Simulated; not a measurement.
# H_i (bond centre, by O) (−1) in a 80-atom cell of LiTaO3 (R3c)

Wanted: the geometry of H_i (bond centre, by O) at charge −1 in LiTaO3 (R3c), and the states that it brings. We take a cell of 80 host atoms with 1 H put in.

Main program and level: unnamed code; plane-wave PAW DFT, PBEsol; relaxation and single points of a defect supercell at fixed charge in a uniform background.

## Step 1: The starting structure

The cell holds 81 atoms: 16 Li, 16 Ta, 48 O and 1 H. Its edges and angles: a = 10.934 Å, b = 10.934 Å, c = 10.934 Å, α = 56.1°, β = 56.1°, γ = 56.1°. It derives from LiTaO3 (space group R3c). Nearest the centre at fractional (0.592, 0.431, 0.528): H81 at 0.00 Å, O56 at 0.96 Å, Ta3 at 0.96 Å, O68 at 2.24 Å, O37 at 2.25 Å, O15 at 2.26 Å, O49 at 2.28 Å, Li51 at 2.51 Å. The cell carries charge −1.

Screening for the image-charge correction: ε∞ = (5.06, 5.06, 5.17), ε0 = (42.66, 42.66, 37.55), from a response run on this crystal (DFPT, PBEsol) at that run's own cell.

The cell's shortest repeat is 10.3 Å.

Spin is on, and the cell's moment is fixed at 2 μB.

## Step 2: Geometry, PBEsol

Each atom starts 0.05 Å or so off its site in a random direction. Forces are taken at one point at (¼, ¼, ¼). The cell holds 1 electron more than the neutral one, with a uniform background that keeps it neutral on the whole. The moment is locked at 2 μB to get this spin state; other moments, where tried, are runs of their own.

The input, qm1_M2.relax/input.yaml:

```yaml
crystal:
  lattice:
    - [5.13920616, 2.96712202, 9.18299694]
    - [-5.13920616, 2.96712202, 9.18299694]
    - [0.0, -5.93424415, 9.18299691]
  atoms:
    - { symbol: Li, position: [0.14120164, 0.14120164, 0.14120164] }
    - { symbol: Li, position: [0.39120164, 0.39120164, 0.39120164] }
    - { symbol: Ta, position: [0.49959563, 0.49959563, 0.49959563] }
    - { symbol: Ta, position: [0.24959563, 0.24959563, 0.24959563] }
    - { symbol: O, position: [0.43227095, 0.30853345, 0.11249782] }
    - { symbol: O, position: [0.18227095, 0.36249782, 0.05853345] }
    - { symbol: O, position: [0.36249782, 0.05853345, 0.18227095] }
    - { symbol: O, position: [0.05853345, 0.18227095, 0.36249782] }
    - { symbol: O, position: [0.11249782, 0.43227095, 0.30853345] }
    - { symbol: O, position: [0.30853345, 0.11249782, 0.43227095] }
    - { symbol: Li, position: [0.14120164, 0.14120164, 0.64120164] }
    - { symbol: Li, position: [0.39120164, 0.39120164, 0.89120164] }
    - { symbol: Ta, position: [0.49959563, 0.49959563, 0.99959563] }
    - { symbol: Ta, position: [0.24959563, 0.24959563, 0.74959563] }
    - { symbol: O, position: [0.43227095, 0.30853345, 0.61249782] }
    - { symbol: O, position: [0.18227095, 0.36249782, 0.55853345] }
    - { symbol: O, position: [0.36249782, 0.05853345, 0.68227095] }
    - { symbol: O, position: [0.05853345, 0.18227095, 0.86249782] }
    - { symbol: O, position: [0.11249782, 0.43227095, 0.80853345] }
    - { symbol: O, position: [0.30853345, 0.11249782, 0.93227095] }
    - { symbol: Li, position: [0.14120164, 0.64120164, 0.14120164] }
    - { symbol: Li, position: [0.39120164, 0.89120164, 0.39120164] }
    - { symbol: Ta, position: [0.49959563, 0.99959563, 0.49959563] }
    - { symbol: Ta, position: [0.24959563, 0.74959563, 0.24959563] }
    - { symbol: O, position: [0.43227095, 0.80853345, 0.11249782] }
    - { symbol: O, position: [0.18227095, 0.86249782, 0.05853345] }
    - { symbol: O, position: [0.36249782, 0.55853345, 0.18227095] }
    - { symbol: O, position: [0.05853345, 0.68227095, 0.36249782] }
    - { symbol: O, position: [0.11249782, 0.93227095, 0.30853345] }
    - { symbol: O, position: [0.30853345, 0.61249782, 0.43227095] }
    - { symbol: Li, position: [0.14120164, 0.64120164, 0.64120164] }
    - { symbol: Li, position: [0.39120164, 0.89120164, 0.89120164] }
    - { symbol: Ta, position: [0.49959563, 0.99959563, 0.99959563] }
    - { symbol: Ta, position: [0.24959563, 0.74959563, 0.74959563] }
    - { symbol: O, position: [0.43227095, 0.80853345, 0.61249782] }
    - { symbol: O, position: [0.18227095, 0.86249782, 0.55853345] }
    - { symbol: O, position: [0.36249782, 0.55853345, 0.68227095] }
    - { symbol: O, position: [0.05853345, 0.68227095, 0.86249782] }
    - { symbol: O, position: [0.11249782, 0.93227095, 0.80853345] }
    - { symbol: O, position: [0.30853345, 0.61249782, 0.93227095] }
    - { symbol: Li, position: [0.64120164, 0.14120164, 0.14120164] }
    - { symbol: Li, position: [0.89120164, 0.39120164, 0.39120164] }
    - { symbol: Ta, position: [0.99959563, 0.49959563, 0.49959563] }
    - { symbol: Ta, position: [0.74959563, 0.24959563, 0.24959563] }
    - { symbol: O, position: [0.93227095, 0.30853345, 0.11249782] }
    - { symbol: O, position: [0.68227095, 0.36249782, 0.05853345] }
    - { symbol: O, position: [0.86249782, 0.05853345, 0.18227095] }
    - { symbol: O, position: [0.55853345, 0.18227095, 0.36249782] }
    - { symbol: O, position: [0.61249782, 0.43227095, 0.30853345] }
    - { symbol: O, position: [0.80853345, 0.11249782, 0.43227095] }
    - { symbol: Li, position: [0.64120164, 0.14120164, 0.64120164] }
    - { symbol: Li, position: [0.89120164, 0.39120164, 0.89120164] }
    - { symbol: Ta, position: [0.99959563, 0.49959563, 0.99959563] }
    - { symbol: Ta, position: [0.74959563, 0.24959563, 0.74959563] }
    - { symbol: O, position: [0.93227095, 0.30853345, 0.61249782] }
    - { symbol: O, position: [0.68227095, 0.36249782, 0.55853345] }
    - { symbol: O, position: [0.86249782, 0.05853345, 0.68227095] }
    - { symbol: O, position: [0.55853345, 0.18227095, 0.86249782] }
    - { symbol: O, position: [0.61249782, 0.43227095, 0.80853345] }
    - { symbol: O, position: [0.80853345, 0.11249782, 0.93227095] }
    - { symbol: Li, position: [0.64120164, 0.64120164, 0.14120164] }
    - { symbol: Li, position: [0.89120164, 0.89120164, 0.39120164] }
    - { symbol: Ta, position: [0.99959563, 0.99959563, 0.49959563] }
    - { symbol: Ta, position: [0.74959563, 0.74959563, 0.24959563] }
    - { symbol: O, position: [0.93227095, 0.80853345, 0.11249782] }
    - { symbol: O, position: [0.68227095, 0.86249782, 0.05853345] }
    - { symbol: O, position: [0.86249782, 0.55853345, 0.18227095] }
    - { symbol: O, position: [0.55853345, 0.68227095, 0.36249782] }
    - { symbol: O, position: [0.61249782, 0.93227095, 0.30853345] }
    - { symbol: O, position: [0.80853345, 0.61249782, 0.43227095] }
    - { symbol: Li, position: [0.64120164, 0.64120164, 0.64120164] }
    - { symbol: Li, position: [0.89120164, 0.89120164, 0.89120164] }
    - { symbol: Ta, position: [0.99959563, 0.99959563, 0.99959563] }
    - { symbol: Ta, position: [0.74959563, 0.74959563, 0.74959563] }
    - { symbol: O, position: [0.93227095, 0.80853345, 0.61249782] }
    - { symbol: O, position: [0.68227095, 0.86249782, 0.55853345] }
    - { symbol: O, position: [0.86249782, 0.55853345, 0.68227095] }
    - { symbol: O, position: [0.55853345, 0.68227095, 0.86249782] }
    - { symbol: O, position: [0.61249782, 0.93227095, 0.80853345] }
    - { symbol: O, position: [0.80853345, 0.61249782, 0.93227095] }
    - { symbol: H, position: [0.591548, 0.430982, 0.528446] }
  host:
    repeats: [2, 2, 2]
    atoms:
      - { symbol: Li, position: [0.28240328, 0.28240328, 0.28240328] }
      - { symbol: Li, position: [0.78240328, 0.78240328, 0.78240328] }
      # ... 8 more atoms of the perfect host
total_charge: -1
basis:
  ecutwfc: 420
  xc_grid: 2
hamiltonian:
  xc: pbesol
kpoints:
  mp_grid: { grid: [1, 1, 1], shift: [0.25, 0.25, 0.25] }
magnetization:
  spin_polarized: true
  initial_magnetization: 2
  spin_locking: { lock_magnetization: hard }
scf:
  occupations: { method: fixed }
  max_iter: 80
output:
  forces: true
  charged_corrections:
    epsilon: [5.06, 5.06, 5.17]
    static_epsilon: [42.66, 42.66, 37.55]
    defect_position: [0.591548, 0.430982, 0.528446]
relax:
  f_tol: 0.02
  max_steps: 80
  random_displacement: { amplitude: 0.05, seed: 4005 }
checkpoint:
  write: "../qm1_M2.relax.run"
  compress: false
  write_wavefunctions: true
  write_every: 100000
```

Run with:

```
$ dft run input.yaml --threads 4 --pin off --max-ram 7536MiB --backend cpu --events-out ev --progress --plain --runs-dir out
```

Numbers of over 12 decimals in the logs are rounded to 6 here.

Log:

```text
[... repeated set-up lines and file paths are left out, and long positions are rounded to six places ...]
Engine: dft, aarch64-unknown-linux-gnu
Pseudopotentials: kind: paw
Pseudopotential: Li, paw, valence charge 3, recommended cutoff 420 eV (normal), Li.paw
Pseudopotential: Ta, paw, valence charge 13, recommended cutoff 420 eV (normal), Ta.paw
Pseudopotential: O, paw, valence charge 6, recommended cutoff 420 eV (normal), O.paw
Pseudopotential: H, paw, valence charge 1, recommended cutoff 420 eV (normal), H.paw
Functional definition: PBEsol
  exchange = pbesol_x
  correlation = pbesol_c
Crystal: 81 atoms, lattice volume = 840.170 Å³
Basis set: ecut = 420 eV, 16399 PW (Γ), exchange–correlation on 150×150×150 points (8 copies of the dense FFT grid, shifted against one another)
Bands: 355, of which v1, the nominal top of the filled ones, is band 273 counted from 1 (272 counted from 0)
Symmetry: 1 space group operations
k-points: 1
Non-local potential: Li, projectors of the file, l = 0: 3, l = 1: 2, l = 2: 1
Non-local potential: Ta, projectors of the file, l = 0: 3, l = 1: 2, l = 2: 2, l = 3: 1
Non-local potential: O, projectors of the file, l = 0: 2, l = 1: 2, l = 2: 1
Non-local potential: H, projectors of the file, l = 0: 2, l = 1: 1
PAW form: soft (Blöchl's): semilocal exchange-correlation on the pseudo side does not see the compensation charge
PAW frozen core: Ta, regenerated for the run's functional, and the local potential with it (the file was generated under x = pbe(κ = 0.804, μ = 0.219515), c = pbe(β = 0.066725))
PAW frozen core: O, regenerated for the run's functional, and the local potential with it (the file was generated under x = pbe(κ = 0.804, μ = 0.219515), c = pbe(β = 0.066725))
PAW one-centre angular grid: Li, 110 points (default); XC on 64 Gauss nodes
PAW one-centre angular grid: Ta, 590 points (default); XC on 64 Gauss nodes
PAW one-centre angular grid: O, 110 points (default); XC on 64 Gauss nodes
PAW one-centre angular grid: H, 110 points (default); XC on 64 Gauss nodes
Initial density: superposition of atomic densities (chi_scale 0.1, normalization cell, long waves kept (reshape's long-wave potential 0.03 eV rms))
Starting moments: Σ|m| = 2 μB on 81 of 81 sites
Initial wavefunctions: pseudopotential atomic-orbital guess
Functional: x = pbesol(κ = 0.804, μ = 0.123457), c = pbesol(β = 0.046)
SCF iter   1: F=—  HF=-187156.729215 eV  |F-HF|=—  |Δ(HF+E_count)|=         —  Δρ=3.43e-2 (↑3.43e-2 ↓3.18e-2)  dr2=3.25e1  dr2_m=5.87e-1  M=2.000 μB ∫|m|=2.073 μB  β_m=0.30  ethr=3.10e-3  ⟨swp⟩=5.0  Hψ=2248  notcnv=0  defer=156
preconditioner: auto → Resta (q_TF=auto, 2.539 Å⁻¹)  ε∞=4.8  [insulator: Δε(μ)=0.732 eV  Ē_g=12.829 eV  n_scr=234 (ndim 8)  ℏωp=25.2 eV  f_vac=0.000  ε∞_Penn≈4.8]
spin=Collinear: Resta preconditioning applied to the charge; magnetization (m = ρ↑ − ρ↓) channel mixes plain (no charge-response kernel on spin).
SCF iter   2: F=—  HF=-187152.848556 eV  |F-HF|=—  |Δ(HF+E_count)|=    3.88e0  Δρ=2.18e-2 (↑2.10e-2 ↓2.18e-2)  dr2=1.03e1  dr2_m=8.79e-2  M=2.000 μB ∫|m|=2.027 μB  β_m=0.47  ethr=3.10e-3  ⟨swp⟩=2.5  Hψ=1177  notcnv=0  defer=155
SCF iter   3: F=—  HF=-187151.590048 eV  |F-HF|=—  |Δ(HF+E_count)|=    1.26e0  Δρ=1.07e-2 (↑1.07e-2 ↓9.47e-3)  dr2=2.94e0  dr2_m=6.69e-2  M=2.000 μB ∫|m|=2.047 μB  β_m=0.55  ethr=1.89e-3  ⟨swp⟩=2.0  Hψ=1036  notcnv=0  defer=157
SCF iter   4: F=—  HF=-187151.385491 eV  |F-HF|=—  |Δ(HF+E_count)|=   2.05e-1  Δρ=4.61e-3 (↑4.61e-3 ↓2.38e-3)  dr2=7.80e-1  dr2_m=3.01e-2  M=2.000 μB ∫|m|=2.126 μB  β_m=0.52  ethr=5.39e-4  ⟨swp⟩=3.0  Hψ=1476  notcnv=0  defer=158
SCF iter   5: F=—  HF=-187151.353051 eV  |F-HF|=—  |Δ(HF+E_count)|=   3.24e-2  Δρ=1.60e-3 (↑1.60e-3 ↓1.29e-3)  dr2=7.79e-2  dr2_m=1.54e-3  M=2.000 μB ∫|m|=2.143 μB  β_m=0.68  ethr=1.43e-4  ⟨swp⟩=2.0  Hψ=792  notcnv=0  defer=160
SCF iter   6: F=—  HF=-187151.375108 eV  |F-HF|=—  |Δ(HF+E_count)|=   2.21e-2  Δρ=6.90e-4 (↑6.90e-4 ↓6.26e-4)  dr2=1.61e-2  dr2_m=9.52e-5  M=2.000 μB ∫|m|=2.160 μB  β_m=0.69  ethr=1.43e-5  ⟨swp⟩=3.0  Hψ=1132  notcnv=0  defer=160
SCF iter   7: F=—  HF=-187151.378801 eV  |F-HF|=—  |Δ(HF+E_count)|=   3.69e-3  Δρ=2.71e-4 (↑2.71e-4 ↓2.58e-4)  dr2=2.39e-3  dr2_m=1.25e-5  M=2.000 μB ∫|m|=2.169 μB  β_m=0.69  ethr=2.95e-6  ⟨swp⟩=2.0  Hψ=900  notcnv=0  defer=160
SCF iter   8: F=—  HF=-187151.379315 eV  |F-HF|=—  |Δ(HF+E_count)|=   5.14e-4  Δρ=1.17e-4 (↑1.17e-4 ↓1.14e-4)  dr2=4.06e-4  dr2_m=1.67e-6  M=2.000 μB ∫|m|=2.170 μB  β_m=0.76  ethr=4.39e-7  ⟨swp⟩=2.0  Hψ=957  notcnv=0  defer=155
SCF iter   9: F=—  HF=-187151.379530 eV  |F-HF|=—  |Δ(HF+E_count)|=   2.14e-4  Δρ=4.11e-5 (↑4.11e-5 ↓3.80e-5)  dr2=5.77e-5  dr2_m=5.92e-7  M=2.000 μB ∫|m|=2.169 μB  β_m=0.78  ethr=7.44e-8  ⟨swp⟩=2.0  Hψ=860  notcnv=0  defer=156
SCF iter  10: F=—  HF=-187151.379555 eV  |F-HF|=—  |Δ(HF+E_count)|=   2.51e-5  Δρ=3.26e-5 (↑3.26e-5 ↓3.12e-5)  dr2=3.06e-5  dr2_m=1.30e-7  M=2.000 μB ∫|m|=2.169 μB  β_m=0.65  ethr=1.06e-8  ⟨swp⟩=2.0  Hψ=940  notcnv=0  defer=157
SCF iter  11: F=-187151.379552 eV  HF=-187151.379552 eV  |F-HF|=2.11e-7  |Δ(HF+E_count)|=   2.81e-6  Δρ=8.72e-6 (↑8.72e-6 ↓6.80e-6)  dr2=2.23e-6  dr2_m=6.23e-8  M=2.000 μB ∫|m|=2.169 μB  ethr=1.83e-9  ⟨swp⟩=2.0  Hψ=2106  notcnv=0
[...]
relax step  15: F+E_penalty+E_count = -187173.19582699 eV  Δ(F+E_penalty+E_count) = +4.879e-3 eV  max|allowed force component| = 5.056e-1 eV/Å  Δτ_max = 0.0506 Å  (5 SCF iters, dr2 threshold 2.76e-5 eV, rejected (line search))
relax step  16: F+E_penalty+E_count = -187173.20656547 eV  Δ(F+E_penalty+E_count) = -5.860e-3 eV  max|allowed force component| = 3.634e-2 eV/Å  Δτ_max = 0.0240 Å  (7 SCF iters, accepted)
relax step  17: F+E_penalty+E_count = -187173.20730242 eV  Δ(F+E_penalty+E_count) = -7.370e-4 eV  max|allowed force component| = 5.786e-2 eV/Å  Δτ_max = 0.0070 Å  (6 SCF iters, accepted)
relax step  18: F+E_penalty+E_count = -187173.20765492 eV  Δ(F+E_penalty+E_count) = -3.525e-4 eV  max|allowed force component| = 2.260e-2 eV/Å  Δτ_max = 0.0065 Å  (6 SCF iters, accepted)
relax step  19: F+E_penalty+E_count = -187173.20767828 eV  Δ(F+E_penalty+E_count) = -2.335e-5 eV  max|allowed force component| = 2.574e-2 eV/Å  Δτ_max = 0.0034 Å  (6 SCF iters, accepted)
[...]
relax step  20: F+E_penalty+E_count = -187173.20779028 eV  Δ(F+E_penalty+E_count) = -1.120e-4 eV  max|allowed force component| = 9.831e-3 eV/Å  Δτ_max = 0.0051 Å  (6 SCF iters, accepted)
NSCF: frozen V_eff on 1 k-points
the band table was solved once a step of the walk had ended and its energy, with any forces and stress, was formed, with the checks that follow a solve (3087 applications of the Hamiltonian). They found nothing against the state; [...]
SCF converged after 6 iterations
Stability checked in part: among states of this total moment the steps that led to this state did not find it unstable. No probe was made; neither looks for a lower state of another moment (fixed_total_moment; see scf.lower_state_search)
Magnetization: 2.0000 μB (274.0000 up, 272.0000 down)
Absolute magnetization: 2.3337 μB (∫|ρ↑−ρ↓|, with the PAW one-centre terms)
Spin contamination: 0.0032 ħ² per cell (⟨S²⟩ above its minimum at these occupations)
Per-site moments (μB) at R_I (Å): [(4.533189233632131e-5, 0.834931), (0.000150924, 0.819260), (0.109028, 0.793793), [... 78 left out ...]
Free energy (F): -187173.207790 eV
Harris-Foulkes:  -187173.207790 eV  (|F-HF|=4.25e-9)
Internal energy: -187173.207790 eV  (E = F + TS)
E sigma→0 (E₀):  -187173.207790 eV
Fermi energy:    11.492963 (↑ 11.492963, ↓ 7.686062) eV
--- Per-component energies (eV) ---
  E_band       = -4664.873917
  E_kinetic    = 14623.659589
  E_local      = -31743.822997  (includes V_loc(G=0)·N_el)
  E_nonlocal   = 2067.630887
  E_hartree    = 11068.737706
  E_xc         = -7155.858745
  E_vxc        = -7990.872945  (∫ρ·V_xc dr)
  E_paw        = -140001.061366  (= ΣΔE_a)
  E_vpaw       = -3759.062664  (= ΣTr[D̂ρ^β])
  E_aug_tail   = 0.118973  (compensation charges beyond the density's cutoff)
  E_ewald      = -36037.724000
  E_core_change = 5.112163  (= ΣΔE_core)
  E_smearing   = -0.000000  (= −TS)
  E_closure    = 0.000000  (closes the sum)
  E_deformation_potential = -18.199990  (in the stress; not in F)
  Σ components = -187173.207790   (vs F -187173.207790, Δ=0.00e0)
--- Forces (eV/Å), atoms counted from 1 ---
  atom   1  Li     0.00010540     0.00095925    -0.00055173
  atom   2  Li    -0.00001867     0.00030945    -0.00107720
  atom   3  Ta     0.00147537    -0.00073217    -0.00034883
  [... 11 atoms left out ...]
  atom  15  O     -0.00008721     0.00024029     0.00122228
  [... 21 atoms left out ...]
  atom  37  O     -0.00077651     0.00086043    -0.00090423
  [... 4 atoms left out ...]
  atom  42  Li    -0.00066930     0.00007464     0.00124550
  [... 6 atoms left out ...]
  atom  49  O      0.00086866    -0.00207144    -0.00019767
  [... 1 atom left out ...]
  atom  51  Li    -0.00003986    -0.00014108    -0.00008552
  [... 2 atoms left out ...]
  atom  54  Ta    -0.00362257    -0.00068940    -0.00319768
  [... 1 atom left out ...]
  atom  56  O     -0.00075435    -0.00489030    -0.00983080
  [... 11 atoms left out ...]
  atom  68  O     -0.00085473     0.00042202    -0.00026609
  [... 12 atoms left out ...]
  atom  81  H     -0.00166881     0.00461177     0.00636810
  max |Σ_I F_I| component: 5.38e-5 eV/Å
--- Charged-cell corrections in eV (Makov–Payne, q = -1.000 e, ε = [42.660, 42.660, 37.550]) ---
  F (periodic)     = -187173.207790  (uncorrected; the corrections below are reported, never added to it)
  E_corr1          = +0.053693  (monopole, q²α_M/2ε̄L, of the cell on which ε is isotropic)
  F Makov-Payne    = -187173.154097  (F + E_corr1; no measured alignment; for a localised charge, not one spread in a band: unchecked)
  no potential alignment in this run, which stands beside a crystal: run the host's input off dft write-host-input, and read the two finished runs by dft place-levels (neither reads a slab, a wire or a sheet, whose cell leaves a vacuum)
--- Band table (eV) ---
  k-point 0 ↑: bands = ["-59.1734", "-59.1630", "-59.1570", "-59.1531", [... 347 left out ...] "18.1453", "18.2417", "18.2637", "18.2997"]
  k-point 0 ↓: bands = ["-59.1705", "-59.1548", "-59.1539", "-59.1457", [... 347 left out ...] "18.1746", "18.2713", "18.2854", "18.3236"]
--- Relaxed structure (20 steps of the walk, 19 accepted, 0 SCFs on fresh bases) ---
  F+E_penalty+E_count = -187173.20779028 eV   max|allowed force component| = 9.831e-3 eV/Å
  atoms:
    - { symbol: Li, position: [0.140098, 0.138533, 0.140176] }
    - { symbol: Li, position: [0.388182, 0.388065, 0.385444] }
    - { symbol: Ta, position: [0.482170, 0.505567, 0.495023] }
    [... 11 atoms left out ...]
    - { symbol: O, position: [0.434978, 0.307214, 0.613555] }
    [... 21 atoms left out ...]
    - { symbol: O, position: [0.358794, 0.558371, 0.684549] }
    [... 4 atoms left out ...]
    - { symbol: Li, position: [0.909436, 0.384934, 0.370083] }
    [... 6 atoms left out ...]
    - { symbol: O, position: [0.613258, 0.429579, 0.312343] }
    [... 1 atom left out ...]
    - { symbol: Li, position: [0.636502, 0.131213, 0.643821] }
    [... 2 atoms left out ...]
    - { symbol: Ta, position: [0.748740, 0.241556, 0.756237] }
    [... 1 atom left out ...]
    - { symbol: O, position: [0.689118, 0.392002, 0.547069] }
    [... 11 atoms left out ...]
    - { symbol: O, position: [0.556845, 0.682832, 0.360839] }
    [... 12 atoms left out ...]
    - { symbol: H, position: [0.712985, 0.486386, 0.514500] }
```

Wall time 9.7 min (4 threads of Arm Neoverse V1, shared host); peak memory 3.4 GiB; 38 min of CPU time.

The steps of the relaxation:

```tsv
step	energy less that of the first step (eV)	largest force component (eV/Å)
1	0.0000	65.9782
2	-14.6054	14.9723
3	-17.8214	6.0413
4	-19.5054	1.9936
5	-19.9450	2.0321
6	-20.3782	2.0271
7	-20.7630	2.6703
8	-21.1550	1.9238
9	-21.4170	1.1081
10	-21.5278	1.0553
11	-21.6434	0.6072
12	-21.7386	0.3710
13	-21.8057	0.2243
14	-21.8212	0.2747
15	-21.8163	0.5056
16	-21.8270	0.0363
17	-21.8277	0.0579
18	-21.8281	0.0226
19	-21.8281	0.0257
20	-21.8282	0.0098
```

Relaxation step 15 was tried and not accepted.

The atoms that moved most (Å, from the sites as typed, ahead of the random displacement, the mean shift of all atoms taken out):

```tsv
atom	dx	dy	dz	length
H81	0.342	0.604	1.499	1.652
O56	-0.114	0.172	0.232	0.311
Li42	0.128	0.157	-0.081	0.219
Ta3	-0.118	-0.010	-0.144	0.186
Li51	0.030	-0.063	-0.108	0.128
O70	-0.005	-0.076	-0.082	0.112
Ta24	-0.026	0.016	-0.103	0.108
Li2	0.003	0.012	-0.106	0.107
```

The largest force component ends at 0.0098 eV/Å, within the tolerance of 0.02 eV/Å. The energy fell by 21.83 eV, counted from the randomly displaced start.

Neighbours of H81 at the end:

```tsv
atom	distance (Å)
O56	1.023
O70	1.614
Li42	1.961
O68	2.330
Li71	2.383
O55	2.493
Ta54	2.528
Ta3	2.533
O59	2.580
```

(Part 1 of 2 ends here.)

[Logs are printed without paths, hosts, clocks, repeated set-up lines and the standing remarks that a program may print on its own settings, such as how far it seeks lower states.]

[Hosts, paths, dates, database ids (printed as entryN), source tags and the programs' standing remarks are cut or masked in the printed files.]

[A defect's name tells the site on which it was built; relaxed atoms can leave that site.]

[For some hosts the program warned that the k-mesh of the response run may be too coarse for force constants and the static dielectric constant; such warnings are not shown here.]
